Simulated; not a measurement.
Computed results, one entry a study.

### Phonon-limited resistivity of Tm (P6_3/mmc)

Symmetry: P6_3/mmc, No. 194, hexagonal system. The conventional cell has a = 3.547 Å, b = 3.547 Å, c = 5.501 Å, α = 90.00°, β = 90.00°, γ = 120.00°. Nearest to Tm lie 12 Tm at 3.43 to 3.55 Å.

```xyz
2
Lattice="3.5470 0.0000 0.0000 -1.7735 3.0718 0.0000 0.0000 0.0000 5.5008" Properties=species:S:1:pos:R:3 pbc="T T T"
Tm    0.0000    2.0479    1.3752
Tm    1.7735    1.0239    4.1256
```

* method: DFT PBE, scalar-relativistic, plane waves, norm-conserving pseudopotentials, 4f of the trivalent lanthanide in the core
* program: unnamed code
* settings of one run: cutoff 680.285 eV, 12×12×6 k-mesh, Methfessel-Paxton occupations, smearing width 0.2 eV, 18×18×12 scattering mesh, 3×3×3 q-mesh
* cost: 8 runs, 16 min in all on 4 threads of Arm Neoverse V2, shared host (the runs of this entry)
* notes: This run has no spin polarisation, although Tm can carry a moment. At 800 K the mean free path from ρℓ/ρ falls to about 0.78 nm in the direction where it is shortest, a few atomic spacings, where real metals begin to saturate below the Boltzmann values. By the run’s own test, which takes the component that moves most, the resistivity at 300 K moves by 10 % between its two finest scattering meshes, so it is not converged. In the run quoted no mode is imaginary at the wavevectors of the 3×3×3 mesh; wavevectors off that mesh are interpolated. Only scattering by harmonic phonons counts; impurities, grain boundaries and thermal expansion are left out.
* run: PBE, q 3×3×3, k 12×12×6, scattering 18×18×12
* coupling constant λ: 0.585
* log mean phonon energy ħω_log: 8.74 meV
* states at the Fermi level: 1.66 states/eV/spin/cell
* resistivity at 300 K: 61.1, 61.1, 26.8 μΩ cm (xx, yy, zz)
* Drude plasma energy: 3.52, 3.52, 5.30 eV (xx, yy, zz)
* resistivity times mean free path: 14.4, 14.4, 6.09 × 10⁻¹⁶ Ω m² (xx, yy, zz)
* change between its two finest scattering meshes: λ 8 %, resistivity at 300 K 10 %
* time of that run: 7.1 min

On the last rung that gave a resistivity at the base settings (q 3×3×3, k 12×12×6, scattering 18×18×12), Tm (P6_3/mmc) has λ = 0.59 and a phonon-limited resistivity of 49.6 μΩ cm at 300 K.

[Logs are printed without paths, hosts, clocks, repeated set-up lines and the standing remarks that a program may print on its own settings, such as how far it seeks lower states.]

[Hosts, paths, dates, database ids (printed as entryN), source tags and the programs' standing remarks are cut or masked in the printed files.]
